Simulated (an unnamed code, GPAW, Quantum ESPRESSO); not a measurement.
# Angle-resolved view of monolayer LiC12, part 9 of 9

Wanted: the bands by layer, the work function or ionisation potential, and valence spectra of monolayer LiC12.

unnamed code, Quantum ESPRESSO 7.5 and GPAW 26.7.0; DFT, LDA, plane-wave PAW, default files, scalar-relativistic (the session's first sound run).

So far, work function, upper face (eV): step 3 (relaxation, LDA) 3.63; step 4 (layer-resolved bands, DOS and potential, LDA) 3.63; step 6 (Quantum ESPRESSO: planar potential) 3.64; step 9 (GPAW, plane waves, LDA, GPAW) 3.63.

**10. GPAW with atomic orbitals (continued)**

Level of this step: DFT, LDA, PAW datasets of GPAW, numerical atomic orbitals (LCAO), scalar-relativistic (GPAW).

Peaks of A(k,E) at the labelled points: for each region the eleven nearest the zero at most, each over 6 % of that point's highest, and the highest may be left out; weight and spread sum the levels within three half widths or 0.3 eV, so near peaks share levels. Peaks of the spectral function, the first 40 of 65 rows:

```
point  weight on  E (eV)  A (1/eV)  weight near the peak  rms spread of levels (eV)
    K      total      -7     24.43                     6                      0.046
    K      total   -6.48     13.98                     3                       0.06
    K      total   -6.36     8.467                     3                       0.06
    K      total   -5.86     6.807                     1                          0
    K      total   -5.56      12.8                     3                      0.141
    K      total    3.32      12.7                     3                      0.137
    K      total     3.6     6.829                     3                      0.137
    K        top      -7     10.72                 2.634                      0.046
    K        top   -6.48     4.228                 0.896                       0.06
    K        top   -6.36     2.571                 0.896                       0.06
    K        top   -5.86     2.204                 0.323                          0
    K        top   -5.56     4.216                 0.981                      0.141
    K        top    3.32      3.86                 0.923                      0.138
    K        top     3.6     2.153                 0.923                      0.138
    K     middle   -7.04     0.216                 0.041                      0.042
    K     middle   -6.48     1.708                 0.361                      0.058
    K     middle   -6.36     0.913                 0.361                      0.058
    K     middle   -5.86     0.324                 0.047                          0
    K     middle   -5.56     0.489                 0.123                      0.146
    K     middle    3.32     1.278                 0.275                      0.128
    K     middle     3.6     0.503                 0.275                      0.128
    Γ      total   -4.26     25.11                     4                      0.003
    Γ      total   -2.04     12.68                     2                          0
    Γ      total   -1.52     12.69                     2                          0
    Γ      total    -1.1     13.32                     4                      0.093
    Γ      total    -0.9     13.57                     4                      0.093
    Γ      total    3.22     6.362                     1                          0
    Γ        top   -4.26     11.27                 1.795                      0.003
    Γ        top   -2.04      3.66                 0.576                          0
    Γ        top   -1.52     3.908                 0.615                          0
    Γ        top    -1.1     4.458                  1.34                      0.093
    Γ        top    -0.9     4.545                  1.34                      0.093
    Γ        top    3.22     1.285                 0.202                          0
    Γ     middle   -2.04     1.757                 0.279                          0
    Γ     middle   -1.52     1.154                 0.183                          0
    Γ     middle    -1.1     0.448                 0.126                      0.093
    Γ     middle    -0.9     0.423                 0.126                      0.093
    Γ     middle    3.22     3.326                 0.523                          0
    M      total   -7.62     21.34                     6                      0.086
    M      total   -7.16     8.414                     2                      0.045
```

From the Fermi level. Table of planar mean, electrostatic potential by z:

| z (Å) | planar mean, electrostatic potential (eV) |
| --- | --- |
| 0.0 | 3.52 |
| 0.5 | 3.52 |
| 1.0 | 3.52 |
| 1.5 | 3.52 |
| 2.0 | 3.52 |
| 2.5 | 3.52 |
| 3.0 | 3.52 |
| 3.5 | 3.52 |
| 4.0 | 3.52 |
| 4.5 | 3.52 |
| 5.0 | 3.52 |
| 5.5 | 3.50 |
| 6.0 | 3.32 |
| 6.5 | 2.04 |
| 7.0 | -5.58 |
| 7.5 | -34.0 |
| 8.0 | -15.2 |
| 8.5 | -0.994 |
| 9.0 | -0.129 |
| 9.5 | -0.626 |
| 10.0 | 0.0873 |
| 10.5 | -6.00 |
| 11.0 | -33.7 |
| 11.5 | -15.1 |
| 12.0 | 0.226 |
| 12.5 | 3.02 |
| 13.0 | 3.46 |
| 13.5 | 3.52 |
| 14.0 | 3.52 |
| 14.5 | 3.52 |
| 15.0 | 3.52 |
| 15.5 | 3.52 |
| 16.0 | 3.52 |
| 16.5 | 3.52 |
| 17.0 | 3.52 |
| 17.5 | 3.52 |
| 18.0 | 3.52 |
| 18.5 | 3.52 |

The DOS has structure finer than the step of the table below, so its rows give means over 0.5 eV, whole bins alone (the curve runs from -22.1 to 6.15 eV). Peaks (eV: height): -11.75: 3.84, -10.75: 4.55, -9.65: 4.35, -8.65: 7.25, -7.65: 7.65, -5.55: 4.66, -4.95: 4.73.

Table of DOS by E, zero at the Fermi level; means over each step:

E (eV), DOS (states/eV/cell) and a bar:
```
    -21.5       0.00 
    -21.0       0.12 #
    -20.5       1.60 ########
    -20.0       1.82 #########
    -19.5       1.86 #########
    -19.0       1.86 #########
    -18.5       1.83 #########
    -18.0       2.03 ##########
    -17.5       2.01 ##########
    -17.0       1.69 ########
    -16.5       2.21 ###########
    -16.0       2.18 ###########
    -15.5       2.20 ###########
    -15.0       1.51 ########
    -14.5       1.52 ########
    -14.0       2.03 ##########
    -13.5       2.17 ###########
    -13.0       2.34 ############
    -12.5       1.85 #########
    -12.0       1.71 #########
    -11.5       2.16 ###########
    -11.0       2.32 ############
    -10.5       2.31 ############
    -10.0       2.00 ##########
     -9.5       3.36 #################
     -9.0       2.72 ##############
     -8.5       5.02 #########################
     -8.0       5.06 #########################
     -7.5       6.00 ##############################
     -7.0       4.55 #######################
     -6.5       4.44 ######################
     -6.0       3.36 #################
     -5.5       3.71 ###################
     -5.0       3.63 ##################
     -4.5       3.33 #################
     -4.0       2.42 ############
     -3.5       2.16 ###########
     -3.0       1.45 #######
     -2.5       0.87 ####
     -2.0       0.36 ##
     -1.5       0.19 #
     -1.0       0.42 ##
     -0.5       0.73 ####
      0.0       1.88 #########
      0.5       2.08 ##########
      1.0       2.55 #############
      1.5       1.25 ######
      2.0       1.62 ########
      2.5       1.08 #####
      3.0       1.41 #######
      3.5       1.90 ##########
      4.0       1.90 #########
      4.5       1.60 ########
      5.0       1.58 ########
      5.5       1.35 #######
```

Levels are drawn here with a half width of 0.05 eV, so heights of A(k,E) don't compare between steps with other widths.

**11. One cell, several programs**

Same cell, functional and SCF mesh; potentials, basis and cutoffs are each program's own. Levels count from each run's own zero. The LCAO run uses a double-zeta polarised basis, which isn't converged: its levels can miss those of plane waves by tenths of an eV or more, filled ones included.

| quantity | unnamed code | QE | GPAW | GPAW LCAO |
| --- | --- | --- | --- | --- |
| work function, upper face (eV) | 3.63 | 3.64 | 3.63 | 3.52 |
| level at K (eV) | 3.22 | 3.22 | 3.23 | 3.31 |
| level at K (eV) | 3.55 | 3.55 | 3.55 | 3.60 |
| level at K (eV) | 3.93 | 3.93 | 3.93 | 3.97 |
| level at K (eV) | 3.98 | 3.98 | 3.99 | 3.97 |
| level at Γ (eV) | -1.99 | -1.99 | -2.00 | -2.05 |
| level at Γ (eV) | -1.49 | -1.49 | -1.49 | -1.53 |
| level at Γ (eV) | -1.04 | -1.04 | -1.03 | -1.09 |
| level at Γ (eV) | -0.84 | -0.84 | -0.85 | -0.90 |
| level at M (eV) | -4.17 | -4.17 | -4.17 | -4.22 |
| level at M (eV) | -3.31 | -3.31 | -3.31 | -3.37 |
| level at M (eV) | -0.01 | -0.01 | -0.01 | -0.01 |
| level at M (eV) | 0.70 | 0.70 | 0.69 | 0.69 |

**12. Summary of results**

```json
{
  "work function": "3.63 eV"
}
```

In words: The Fermi level of monolayer LiC12 lies 3.63 eV below the vacuum. At 21.2 eV the valence spectrum has its highest listed peaks within 10.8 eV at 4.8 eV (C 2p), 5.6 eV (C 2p), 7.5 eV (C 2p), 8.4 eV (C 2p) and 9.4 eV (C 2p). At 1486.7 eV the valence spectrum has its highest listed peaks within 21.9 eV at 12.8 eV (C 2s), 13.6 eV (C 2s), 15.6 eV (C 2s), 16.4 eV (C 2s) and 19.6 eV (C 2s). The shell named is the one with most of the intensity, cross sections included, not always the one with most states there. The plane-wave programs agree on the work function, upper face to 0.01 eV. Over the 12 levels in this table, those of QE differ from the unnamed code's by 0.002 eV on average and 0.003 eV at most, matching each to the nearest level within 0.3 eV. Over the 12 levels in this table, those of GPAW differ from the unnamed code's by 0.003 eV on average and 0.008 eV at most, matching each to the nearest level within 0.3 eV. Over the 12 levels in this table, those of GPAW LCAO differ from the unnamed code's by 0.044 eV on average and 0.091 eV at most, matching each to the nearest level within 0.3 eV. The structure comes from a computed Materials Project entry, not from a measurement.

Wall times in the study that this comes from, which may hold more runs than are used here (LiC12, 13 atoms), on shared hosts:

| program | run | level | k-mesh | cutoff | hardware | wall time |
| --- | --- | --- | --- | --- | --- | --- |
| unnamed code | SCF, states at listed k-points, fields at the nuclei and DOS | LDA | 12×12×1 | 420 eV | 4 threads of Intel Xeon Platinum 8488C (Sapphire Rapids) | 8.1 s |

Each time is that of one step. Some steps read the files of earlier runs, which need not all be listed here.

[Logs are printed without paths, hosts, clocks, repeated set-up lines and the standing remarks that a program may print on its own settings, such as how far it seeks lower states.]

[Hosts, paths, dates, database ids (printed as entryN), source tags and the programs' standing remarks are cut or masked in the printed files.]

[Maps of the electrostatic potential energy from the unnamed code leave out the sawtooth potential of an applied field or a dipole correction, so their vacuum need not be flat; work functions include it.]
